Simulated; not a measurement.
## CdS (F-43m): how ε∞ follows the gap

The empty bands of CdS (F-43m) are shifted up rigidly by Δ, and ε∞ is computed for each shift.

Cell: a, b, c = 4.125, 4.125, 4.125 Å (primitive vectors), 2 atoms.

Method: PBE, independent particles, k-mesh 8×8×8 with interpolation inside its cells, Gaussian parameter 0.1 eV.

Launch of the response step: `dft run input.yaml --threads 4 --pin off --max-ram 8192MiB --backend cpu --events-out ev --progress --plain --runs-dir out`. The series took 2.4 min in all, on 4 threads of AMD EPYC (Zen 3), on a shared host.

```
Δ (eV)     ε∞
  0.00  6.509
  0.40      ?
  0.80  5.717
  1.20  5.420
  1.60  5.165
  2.00  4.943
```

With one effective transition at E₀ and fixed dipole strength, ε∞ − 1 = A/(E₀ + Δ), so 1/(ε∞ − 1) is linear in Δ.

Working, on the rows shown:

| x = Δ (eV) | y = 1/(ε∞ − 1) |
| --- | --- |
| 0 | 0.181521 |
| 0.8 | 0.211999 |
| 1.2 | 0.226244 |
| 1.6 | 0.240096 |
| 2 | 0.253614 |

Means: x̄ = 1.12, ȳ = 0.22269. Σ(x − x̄)(y − ȳ) = 0.08538, Σ(x − x̄)² = 2.368. Slope = 0.08538 / 2.368 = 0.03606; intercept = ȳ − slope · x̄ = 0.18231. Turned back into ε∞, the line misses the rows shown by at most 0.024.

**Question.** Fill in the last column of the withheld row.

**Answer.** At x = 0.4 the line gives y = 0.19673, that is 6.083. The run gave 6.071, so the interpolation is off by 0.012, 0.8 % of the range in the table.

Refitted with all rows, the slope is 0.03596 and the intercept 0.18249. These give E₀ = intercept/slope = 5.1 eV, far above the least direct gap of 1.15 eV: most of the screening comes from transitions well over the edge. Over the first step ε∞ falls by 17 % per eV. Excitons are left out and so are local fields; PBE gaps are as a rule too small. Spin-orbit coupling is left out.

[Logs are printed without paths, hosts, clocks, repeated set-up lines and the standing remarks that a program may print on its own settings, such as how far it seeks lower states.]
